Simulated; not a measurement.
**Structural relaxation of Na3P6N11 (P2_13) (80 atoms)**

Wanted: the relaxed structure of Na3P6N11 (P2_13) (80 atoms) and its electronic structure.

Main program and level: unnamed code; Kohn-Sham DFT, PBE, PAW (set soft_2), plane waves.

### 1. Starting point

The cell holds 80 atoms: 12 Na, 24 P and 44 N. Cell: a = 10.112 Å, b = 10.112 Å, c = 10.112 Å, α = 90.0°, β = 90.0°, γ = 90.0°. It derives from Na3P6N11 (P2_13), repeated 1×1×1. Na3P6N11, space group P2_13, structure from the Crystallography Open Database, 1 x 1 x 1 conventional cells; every coordinate displaced by a Gaussian of 0.02 Å.

Structure file:

```cif
data_structure
_symmetry_space_group_name_H-M 'P 1'
_symmetry_Int_Tables_number 1
_cell_length_a 10.1120
_cell_length_b 10.1120
_cell_length_c 10.1120
_cell_angle_alpha 90.000
_cell_angle_beta 90.000
_cell_angle_gamma 90.000
_cell_volume 1033.98
loop_
_atom_site_label
_atom_site_type_symbol
_atom_site_fract_x
_atom_site_fract_y
_atom_site_fract_z
_atom_site_occupancy
Na1 Na 0.50674 0.50230 0.50374 1
Na2 Na 0.99520 0.49863 0.00297 1
Na3 Na 0.49811 0.99962 0.99521 1
Na4 Na 0.00493 0.99460 0.49351 1
Na5 Na 0.21458 0.21660 0.21178 1
Na6 Na 0.28680 0.78303 0.71769 1
Na7 Na 0.78769 0.71906 0.28648 1
Na8 Na 0.71395 0.28880 0.79032 1
Na9 Na 0.86512 0.86678 0.86549 1
Na10 Na 0.63753 0.13198 0.36634 1
Na11 Na 0.13476 0.36436 0.63332 1
Na12 Na 0.36603 0.63354 0.13359 1
P13 P 0.32441 0.06431 0.51192 1
P14 P 0.17190 0.93564 0.00987 1
P15 P 0.67423 0.55957 0.98798 1
P16 P 0.82418 0.44070 0.48959 1
P17 P 0.50934 0.32435 0.06150 1
P18 P 0.01160 0.17692 0.93687 1
P19 P 0.99043 0.67396 0.55916 1
P20 P 0.48992 0.82568 0.43765 1
P21 P 0.06333 0.50705 0.32830 1
P22 P 0.94097 0.00590 0.17499 1
P23 P 0.56289 0.98863 0.67602 1
P24 P 0.44275 0.49177 0.82691 1
P25 P 0.18825 0.07642 0.76955 1
P26 P 0.31259 0.92692 0.27067 1
P27 P 0.81448 0.56948 0.72798 1
P28 P 0.68694 0.42748 0.22848 1
P29 P 0.77012 0.18691 0.07246 1
P30 P 0.26755 0.31515 0.92898 1
P31 P 0.73071 0.81086 0.57252 1
P32 P 0.22797 0.68879 0.42566 1
P33 P 0.07118 0.77120 0.19267 1
P34 P 0.92471 0.26849 0.31460 1
P35 P 0.57008 0.72990 0.81656 1
P36 P 0.42958 0.22783 0.68492 1
N37 N 0.03480 0.03640 0.03685 1
N38 N 0.46465 0.96459 0.53407 1
N39 N 0.96924 0.53527 0.46737 1
N40 N 0.53596 0.46559 0.96637 1
N41 N 0.03780 0.11242 0.78943 1
N42 N 0.46229 0.88364 0.28549 1
N43 N 0.96201 0.61126 0.71555 1
N44 N 0.53706 0.38946 0.21393 1
N45 N 0.78706 0.03803 0.11269 1
N46 N 0.28484 0.46131 0.88929 1
N47 N 0.71569 0.96443 0.60936 1
N48 N 0.21431 0.53367 0.38725 1
N49 N 0.11082 0.78304 0.04016 1
N50 N 0.89039 0.28224 0.46035 1
N51 N 0.61443 0.71540 0.96255 1
N52 N 0.38974 0.21773 0.53389 1
N53 N 0.27445 0.03991 0.36745 1
N54 N 0.23017 0.96033 0.86849 1
N55 N 0.72450 0.53647 0.13153 1
N56 N 0.77276 0.46425 0.63507 1
N57 N 0.36724 0.27339 0.04090 1
N58 N 0.86625 0.22611 0.96204 1
N59 N 0.13574 0.72631 0.53667 1
N60 N 0.63187 0.77593 0.45795 1
N61 N 0.03687 0.36765 0.27347 1
N62 N 0.96195 0.86871 0.22729 1
N63 N 0.53946 0.13537 0.72712 1
N64 N 0.46063 0.63252 0.77317 1
N65 N 0.70743 0.70456 0.70673 1
N66 N 0.79853 0.29737 0.20381 1
N67 N 0.29777 0.20403 0.79080 1
N68 N 0.20693 0.79798 0.29606 1
N69 N 0.20196 0.03253 0.62214 1
N70 N 0.29442 0.96669 0.12061 1
N71 N 0.79905 0.53007 0.88068 1
N72 N 0.70098 0.46763 0.38248 1
N73 N 0.62465 0.19778 0.03465 1
N74 N 0.12417 0.29638 0.96538 1
N75 N 0.87836 0.79422 0.53433 1
N76 N 0.37719 0.70072 0.46774 1
N77 N 0.03509 0.62126 0.20183 1
N78 N 0.96673 0.12093 0.29705 1
N79 N 0.53403 0.88386 0.79536 1
N80 N 0.46773 0.38042 0.70476 1
```

Before any run, some limits are plain. Sampling is at Γ alone, for a cell whose shortest periodic width is 10 Å.

### 2. Single point at the start

The forces at the start show how far the geometry lies from a minimum of this functional.

The input, input.yaml:

```yaml
crystal:
  lattice:
    - [10.112, 0.0, 0.0]
    - [0.0, 10.112, 0.0]
    - [0.0, 0.0, 10.112]
  atoms:
    - { symbol: Na, position: [0.50674, 0.5023, 0.50374] }
    - { symbol: Na, position: [0.9952, 0.49863, 0.00297] }
    - { symbol: Na, position: [0.49811, 0.99962, 0.99521] }
    - { symbol: Na, position: [0.00493, 0.9946, 0.49351] }
    [... 70 atom lines left out ...]
    - { symbol: "N", position: [0.87836, 0.79422, 0.53433] }
    - { symbol: "N", position: [0.37719, 0.70072, 0.46774] }
    - { symbol: "N", position: [0.03509, 0.62126, 0.20183] }
    - { symbol: "N", position: [0.96673, 0.12093, 0.29705] }
    - { symbol: "N", position: [0.53403, 0.88386, 0.79536] }
    - { symbol: "N", position: [0.46773, 0.38042, 0.70476] }
kpoints:
  mp_grid: { grid: [1, 1, 1] }
hamiltonian:
  xc: pbe
scf:
  occupations: { method: gaussian, width: 0.025 }
output:
  forces: true
  stress: true
  populations: true
  dos:
    method: { smearing: { sigma: 0.08 } }
    de: 0.1
    projected: { site_lists: { "N": ["N"], Na: [Na], P: [P] } }
  eigenvalues: true
```

Run with:

```console
$ dft run input.yaml --threads 4 --pin off --max-ram 8192MiB --backend cpu --events-out ev --progress --plain --runs-dir out
```

Numbers of over 12 decimals in the logs are rounded to 6 here.

The log of the run:

```text
Engine: dft, aarch64-unknown-linux-gnu
Pseudopotentials: kind: paw
Pseudopotential: Na, paw, valence charge 9, recommended cutoff 420 eV (normal), Na.paw
Pseudopotential: P, paw, valence charge 5, recommended cutoff 420 eV (normal), P.paw
Pseudopotential: N, paw, valence charge 5, recommended cutoff 420 eV (normal), N.paw
[... 5 lines on functional and potentials left out ...]
Crystal: 80 atoms, lattice volume = 1033.978 Å³
Basis set: ecut = 420 eV, 20197 PW (Γ), exchange–correlation on 144×144×144 points (8 copies of the dense FFT grid, shifted against one another)
Bands: 304, of which v1, the nominal top of the filled ones, is band 224 counted from 1 (223 counted from 0)
Symmetry: 1 space group operations
Space group: P1 (ITA 1), of the structure as read, at distance tolerance 1.0e-4 Å
k-points: 1
[... 7 lines on functional and potentials left out ...]
Initial density: superposition of atomic densities (neutral atoms: chi_scale 0, normalization atom), corrected by the library's trained network
Initial wavefunctions: pseudopotential atomic-orbital guess
Functional: x = pbe(κ = 0.804, μ = 0.219515), c = pbe(β = 0.066725)
SCF iter   1: F=—  HF=-52903.118040 eV  |F-HF|=—  |Δ(HF+E_count)|=         —  Δρ=4.69e-3  dr2=4.91e-1  ethr=1.77e-3  ⟨swp⟩=8.0  Hψ=1525  notcnv=0  defer=62
preconditioner: auto → Resta (q_TF=auto, 2.373 Å⁻¹)  ε∞=3.0  [insulator: Δε(μ)=3.612 eV  Ē_g=16.823 eV  σ=0.025 eV  W_gap=1.00  n_scr=250 (ndim 8)  ℏωp=23.8 eV  f_vac=0.145  D(μ)=0.00/eV (n_scr^D=0)  ε∞_Penn≈3.0]
SCF iter   2: F=—  HF=-52903.028446 eV  |F-HF|=—  |Δ(HF+E_count)|=   8.96e-2  Δρ=2.39e-3  dr2=6.97e-2  ethr=1.10e-4  ⟨swp⟩=3.0  Hψ=448  notcnv=0  defer=73
SCF iter   3: F=—  HF=-52903.021108 eV  |F-HF|=—  |Δ(HF+E_count)|=   7.34e-3  Δρ=1.02e-3  dr2=1.88e-2  ethr=1.56e-5  ⟨swp⟩=2.0  Hψ=391  notcnv=0  defer=73
SCF iter   4: F=—  HF=-52903.020096 eV  |F-HF|=—  |Δ(HF+E_count)|=   1.01e-3  Δρ=3.48e-4  dr2=2.12e-3  ethr=4.19e-6  ⟨swp⟩=3.0  Hψ=348  notcnv=0  defer=73
SCF iter   5: F=—  HF=-52903.020658 eV  |F-HF|=—  |Δ(HF+E_count)|=   5.61e-4  Δρ=1.52e-4  dr2=2.83e-4  ethr=4.73e-7  ⟨swp⟩=2.0  Hψ=420  notcnv=0  defer=73
SCF iter   6: F=—  HF=-52903.020730 eV  |F-HF|=—  |Δ(HF+E_count)|=   7.27e-5  Δρ=6.59e-5  dr2=4.85e-5  ethr=6.31e-8  ⟨swp⟩=3.0  Hψ=606  notcnv=0  defer=73
SCF iter   7: F=—  HF=-52903.021736 eV  |F-HF|=—  |Δ(HF+E_count)|=   1.01e-3  Δρ=2.06e-5  dr2=4.80e-6  ethr=1.08e-8  ⟨swp⟩=2.0  Hψ=462  notcnv=0  defer=73
SCF iter   8: F=—  HF=-52903.021739 eV  |F-HF|=—  |Δ(HF+E_count)|=   2.47e-6  Δρ=6.62e-6  dr2=5.44e-7  ethr=1.07e-9  ⟨swp⟩=3.0  Hψ=444  notcnv=0  defer=73
SCF iter   9: F=—  HF=-52903.021739 eV  |F-HF|=—  |Δ(HF+E_count)|=   4.58e-7  Δρ=3.74e-6  dr2=1.62e-7  ethr=2.23e-11  ⟨swp⟩=20.0  Hψ=2231  notcnv=0
SCF iter  10: F=-52903.021739 eV  HF=-52903.021739 eV  |F-HF|=2.69e-9  |Δ(HF+E_count)|=   1.29e-8  Δρ=1.25e-6  dr2=1.87e-8  ethr=2.23e-11  ⟨swp⟩=5.0  Hψ=865  notcnv=0
SCF 1 converged in 10 iterations: F = -52903.021739 eV  dr2 = 1.87e-8
  greatest PAW one-centre occupation: 0.999 electrons in one spin orbital (limit 2), on the Na atom at site 0 (counted from 0), in its partial waves of l = 0
SCF converged after 10 iterations
Free energy (F): -52903.021739 eV
Harris-Foulkes:  -52903.021739 eV  (|F-HF|=2.69e-9)
Internal energy: -52903.021739 eV  (E = F + TS)
E sigma→0 (E₀):  -52903.021739 eV
Fermi energy:    7.388275 eV
--- Per-component energies (eV) ---
  E_band       = -3058.050951
  E_kinetic    = 9276.188709
  E_local      = -31875.831153  (includes V_loc(G=0)·N_el)
  E_nonlocal   = 4147.317851
  E_hartree    = 11230.044889
  E_xc         = -4681.252542
  E_vxc        = -5542.690194  (∫ρ·V_xc dr)
  E_paw        = -22440.510082  (= ΣΔE_a)
  E_vpaw       = -1523.128876  (= ΣTr[D̂ρ^β])
  E_aug_tail   = 0.004124  (compensation charges beyond the density's cutoff)
  E_ewald      = -18558.983536
  E_smearing   = -0.000000  (= −TS)
  E_closure    = 0.000000  (closes the sum)
  Σ components = -52903.021739   (vs F -52903.021739, Δ=0.00e0)
--- Forces (eV/Å), atoms counted from 1 ---
  atom   1  Na    -0.31706015    -0.00032216    -0.02280636
  atom   2  Na     0.18840014     0.08301440     0.01643203
  atom   3  Na    -0.04889334     0.02729248     0.23768907
  atom   4  Na    -0.07667222     0.11244260     0.09990418
  atom   5  Na    -0.01614725    -0.07689866     0.20762299
  atom   6  Na    -0.18775816     0.04438536    -0.08631888
  atom   7  Na    -0.18706167    -0.09600462    -0.14603266
  atom   8  Na     0.01006741    -0.12148908    -0.09995482
  atom   9  Na     0.02224758     0.01079060     0.01380406
  atom  10  Na    -0.03777253    -0.09926716     0.04622746
  atom  11  Na     0.04258683     0.07544097    -0.06347872
  atom  12  Na    -0.04880296    -0.00649060     0.05360421
  atom  13  P      0.00568945     1.32113348     1.87754101
  atom  14  P      0.85609967    -1.50544338     2.77642577
[...]
atom  79  N     -0.56641042     0.33850551    -0.85286350
  atom  80  N      0.66351720     2.25550970     1.93813399
  max |Σ_I F_I| component: 4.61e-5 eV/Å
--- Stress (GPa, compression-positive) ---
        7.225058       0.427074      -0.044696
        0.427074       5.541629      -0.140814
       -0.044694      -0.140814       6.341936
  P = ⅓ Tr σ = 6.3695 GPa (63.695 kbar)
--- Band table (eV) ---
  k-point 0: bands = ["-46.1829", "-46.1609", "-46.1275", "-46.0967", [... 288 levels ...], "13.8735", "13.9216", "13.9827", "14.0040", "14.0554", "14.0793", "14.1108", "14.1691", "14.2373", "14.3086", "14.3765", "14.4337"]
--- Löwdin populations: 80 sites ---
  site symbol       q [e]
     0     Na      8.2282
     1     Na      8.2240
     2     Na      8.2253
[...]
79      N      6.0498
  spilling = 0.017401 (of n_electrons = 448.000000)
```

Wall time 20 s (4 threads of Arm Neoverse V1, shared host); peak memory 1.2 GiB.

In the SCF lines HF is the Harris–Foulkes energy and dr2 the Hartree energy of the density residual, in eV; the loop may stop once dr2 is under the threshold and the program's other checks hold. Hψ counts applications of the Hamiltonian.

Read from the output:

| Item | Value |
| --- | --- |
| free energy | -52903.0217 eV |
| free energy per atom | -661.2878 eV/atom |
| SCF cycles | 10 |
| pressure | 6.37 GPa |
| r.m.s. force component | 2.082 eV/Å |
| longest force | 7.796 eV/Å |
| Fermi energy | 7.388 eV |
| gap (highest filled to lowest empty level) | 3.66 eV |
| spilling of the projection | 0.0174 |

The r.m.s. force component of 2.1 eV/Å and the pressure of 6.4 GPa set the starting point.

Length of the force by element:

```csv
element,coordination,atoms,mean length of the force (eV/Å),spread,least,most
N,all,44,3.30,1.68,0.888,6.95
Na,all,12,0.176,0.0799,0.0283,0.318
P,all,24,3.98,1.53,1.42,7.80
```

### 3. Relaxation

The atoms are relaxed in the fixed cell, aiming at the force tolerance of the input.

input.yaml, the sections that differ from step 2:

```yaml
output:
  forces: true
relax:
  f_tol: 0.05
  max_steps: 200
# crystal, kpoints, hamiltonian, scf: as in step 2
```

The log of the run:

```text
[...]
Crystal: 80 atoms, lattice volume = 1033.978 Å³
Basis set: ecut = 420 eV, 20197 PW (Γ), exchange–correlation on 144×144×144 points (8 copies of the dense FFT grid, shifted against one another)
Bands: 304, of which v1, the nominal top of the filled ones, is band 224 counted from 1 (223 counted from 0)
Symmetry: 1 space group operations
[...]
k-points: 1
[...]
SCF iter   1: F=—  HF=-52903.118041 eV  |F-HF|=—  |Δ(HF+E_count)|=         —  Δρ=4.69e-3  dr2=4.91e-1  ethr=1.77e-3  ⟨swp⟩=8.0  Hψ=1525  notcnv=0  defer=62
[...]
SCF iter   6: F=-52903.021721 eV  HF=-52903.021717 eV  |F-HF|=3.42e-6  |Δ(HF+E_count)|=   7.30e-5  Δρ=6.44e-5  dr2=4.62e-5  ethr=1.40e-8  ⟨swp⟩=2.0  Hψ=1138  notcnv=0
SCF 1 converged in 6 iterations: F = -52903.021721 eV  dr2 = 4.62e-5
[...]
relax step   1: F+E_penalty+E_count = -52903.02172084 eV  Δ(F+E_penalty+E_count) = +0.000e0 eV  max|allowed force component| = 7.061e0 eV/Å  Δτ_max = 0.0000 Å  (6 SCF iters, dr2 threshold 6.25e-5 eV, accepted)
[...]
relax step   2: F+E_penalty+E_count = -52908.54938667 eV  Δ(F+E_penalty+E_count) = -5.528e0 eV  max|allowed force component| = 3.990e0 eV/Å  Δτ_max = 0.1133 Å  (6 SCF iters, dr2 threshold 1.00e-4 eV, accepted)
[...]
relax step   3: F+E_penalty+E_count = -52911.23773946 eV  Δ(F+E_penalty+E_count) = -2.688e0 eV  max|allowed force component| = 6.281e-1 eV/Å  Δτ_max = 0.1437 Å  (7 SCF iters, dr2 threshold 1.00e-4 eV, accepted)
relax step   4: F+E_penalty+E_count = -52911.45472010 eV  Δ(F+E_penalty+E_count) = -2.170e-1 eV  max|allowed force component| = 1.561e-1 eV/Å  Δτ_max = 0.2000 Å  (7 SCF iters, dr2 threshold 2.47e-5 eV, accepted)
relax step   5: F+E_penalty+E_count = -52911.51566900 eV  Δ(F+E_penalty+E_count) = -6.095e-2 eV  max|allowed force component| = 6.096e-2 eV/Å  Δτ_max = 0.2000 Å  (9 SCF iters, accepted)
relax step   6: F+E_penalty+E_count = -52911.56540599 eV  Δ(F+E_penalty+E_count) = -4.974e-2 eV  max|allowed force component| = 8.667e-2 eV/Å  Δτ_max = 0.1984 Å  (9 SCF iters, accepted)
relax step   7: F+E_penalty+E_count = -52911.60093162 eV  Δ(F+E_penalty+E_count) = -3.553e-2 eV  max|allowed force component| = 9.210e-2 eV/Å  Δτ_max = 0.1951 Å  (9 SCF iters, accepted)
relax step   8: F+E_penalty+E_count = -52911.62973033 eV  Δ(F+E_penalty+E_count) = -2.880e-2 eV  max|allowed force component| = 4.197e-2 eV/Å  Δτ_max = 0.2000 Å  (7 SCF iters, dr2 threshold 8.48e-6 eV, accepted)
relax step   9: F+E_penalty+E_count = -52911.62973129 eV  Δ(F+E_penalty+E_count) = -9.661e-7 eV  max|allowed force component| = 4.211e-2 eV/Å  Δτ_max = 0.0000 Å  (4 SCF iters, accepted)
relax step  10: F+E_penalty+E_count = -52911.63482504 eV  Δ(F+E_penalty+E_count) = -5.094e-3 eV  max|allowed force component| = 1.106e-1 eV/Å  Δτ_max = 0.1950 Å  (9 SCF iters, accepted)
relax step  11: F+E_penalty+E_count = -52911.65804664 eV  Δ(F+E_penalty+E_count) = -2.322e-2 eV  max|allowed force component| = 1.022e-1 eV/Å  Δτ_max = 0.2000 Å  (6 SCF iters, dr2 threshold 1.22e-5 eV, accepted)
relax step  12: F+E_penalty+E_count = -52911.68218969 eV  Δ(F+E_penalty+E_count) = -2.414e-2 eV  max|allowed force component| = 1.241e-1 eV/Å  Δτ_max = 0.1990 Å  (7 SCF iters, dr2 threshold 8.93e-6 eV, accepted)
relax step  13: F+E_penalty+E_count = -52911.70700514 eV  Δ(F+E_penalty+E_count) = -2.482e-2 eV  max|allowed force component| = 1.643e-1 eV/Å  Δτ_max = 0.1950 Å  (6 SCF iters, dr2 threshold 1.32e-5 eV, accepted)
relax step  14: F+E_penalty+E_count = -52911.72979191 eV  Δ(F+E_penalty+E_count) = -2.279e-2 eV  max|allowed force component| = 1.235e-1 eV/Å  Δτ_max = 0.1934 Å  (6 SCF iters, dr2 threshold 2.70e-5 eV, accepted)
relax step  15: F+E_penalty+E_count = -52911.75130326 eV  Δ(F+E_penalty+E_count) = -2.151e-2 eV  max|allowed force component| = 4.564e-2 eV/Å  Δτ_max = 0.2000 Å  (7 SCF iters, dr2 threshold 8.63e-6 eV, accepted)
relax step  16: F+E_penalty+E_count = -52911.75130455 eV  Δ(F+E_penalty+E_count) = -1.291e-6 eV  max|allowed force component| = 4.565e-2 eV/Å  Δτ_max = 0.0000 Å  (4 SCF iters, accepted)
relax step  17: F+E_penalty+E_count = -52911.74436023 eV  Δ(F+E_penalty+E_count) = +6.944e-3 eV  max|allowed force component| = 2.068e-1 eV/Å  Δτ_max = 0.1343 Å  (8 SCF iters, rejected (line search))
relax step  18: F+E_penalty+E_count = -52911.75318631 eV  Δ(F+E_penalty+E_count) = -1.882e-3 eV  max|allowed force component| = 6.126e-2 eV/Å  Δτ_max = 0.0641 Å  (8 SCF iters, accepted)
relax step  19: F+E_penalty+E_count = -52911.75429105 eV  Δ(F+E_penalty+E_count) = -1.105e-3 eV  max|allowed force component| = 2.270e-2 eV/Å  Δτ_max = 0.0348 Å  (5 SCF iters, dr2 threshold 3.75e-6 eV, accepted)
[...]
relax step  20: F+E_penalty+E_count = -52911.75429175 eV  Δ(F+E_penalty+E_count) = -7.048e-7 eV  max|allowed force component| = 2.263e-2 eV/Å  Δτ_max = 0.0000 Å  (4 SCF iters, accepted)
SCF converged after 4 iterations
Free energy (F): -52911.754292 eV
[...]
Internal energy: -52911.754292 eV  (E = F + TS)
E sigma→0 (E₀):  -52911.754292 eV
Fermi energy:    7.356170 eV
[...]
--- Forces (eV/Å), atoms counted from 1 ---
  atom   1  Na     0.00527715    -0.00130318    -0.00004213
  atom   2  Na     0.00256834    -0.00711690    -0.00389717
  atom   3  Na     0.00013598     0.00006356    -0.00422620
  atom   4  Na    -0.00205634     0.00173668     0.00238939
  atom   5  Na     0.00169057    -0.00171836    -0.00352841
  atom   6  Na     0.00344886     0.00450994     0.00666891
  atom   7  Na    -0.00375126     0.00036379     0.00174063
  atom   8  Na    -0.00287877    -0.00510772     0.00160388
  atom   9  Na    -0.00181821     0.00238779     0.00178604
  atom  10  Na    -0.00108188     0.00200767    -0.00255718
  atom  11  Na    -0.00229269    -0.00163040     0.00145220
  atom  12  Na    -0.00016191     0.00304628     0.00193205
  atom  13  P      0.00167805     0.00622639     0.00117725
  atom  14  P     -0.00588138     0.02262954     0.00977140
[...]
atom  79  N      0.01176739    -0.00494904     0.00897723
  atom  80  N     -0.00596594     0.00469590    -0.00342003
  max |Σ_I F_I| component: 7.55e-5 eV/Å
--- Relaxed structure (20 steps of the walk, 19 accepted, 0 SCFs on fresh bases) ---
  F+E_penalty+E_count = -52911.75429175 eV   max|allowed force component| = 2.263e-2 eV/Å
  atoms:
    - { symbol: Na, position: [0.541807, 0.540981, 0.539059] }
    - { symbol: Na, position: [0.964617, 0.463347, 0.036090] }
    - { symbol: Na, position: [0.465624, 1.029210, 0.966224] }
    - { symbol: Na, position: [0.028392, 0.974266, 0.472628] }
[...]
- { symbol: N, position: [0.464959, 0.391691, 0.705061] }
```

Wall time 2.5 min (4 threads); peak memory 1.2 GiB; 8.9 min of CPU time.

Step by step:

```
step  energy less that of the first step (eV)  largest force component (eV/Å)
   1                                   0.0000                          7.0606
   2                                  -5.5277                          3.9905
   3                                  -8.2160                          0.6281
   4                                  -8.4330                          0.1561
   5                                  -8.4939                          0.0610
   6                                  -8.5437                          0.0867
   7                                  -8.5792                          0.0921
   8                                  -8.6080                          0.0420
   9                                  -8.6080                          0.0421
  10                                  -8.6131                          0.1106
  11                                  -8.6363                          0.1022
  12                                  -8.6605                          0.1241
  13                                  -8.6853                          0.1643
  14                                  -8.7081                          0.1235
  15                                  -8.7296                          0.0456
  16                                  -8.7296                          0.0456
  17                                  -8.7226                          0.2068
  18                                  -8.7315                          0.0613
  19                                  -8.7326                          0.0227
  20                                  -8.7326                          0.0226
```

Relaxation step 17 was tried and not accepted.

The atoms that moved most (Å):

| atom | dx | dy | dz | length |
| --- | --- | --- | --- | --- |
| Na8 | 0.804 | -0.810 | -0.843 | 1.419 |
| Na11 | 0.668 | 0.414 | -0.402 | 0.882 |
| Na9 | 0.380 | -0.642 | 0.399 | 0.846 |
| Na10 | -0.395 | -0.367 | -0.608 | 0.813 |
| Na12 | -0.107 | -0.718 | 0.275 | 0.776 |
| Na1 | 0.355 | 0.391 | 0.357 | 0.637 |
| Na2 | -0.309 | -0.357 | 0.335 | 0.579 |
| Na3 | -0.329 | 0.299 | -0.293 | 0.532 |

The relaxation changed the energy by -109 meV/atom, and atoms moved by 0.29 Å r.m.s., 1.4 Å at most.

(Continued in part 2 of 2.)

[Logs are printed without paths, hosts, clocks, repeated set-up lines and the standing remarks that a program may print on its own settings, such as how far it seeks lower states.]

[Hosts, paths, dates, database ids (printed as entryN), source tags and the programs' standing remarks are cut or masked in the printed files.]
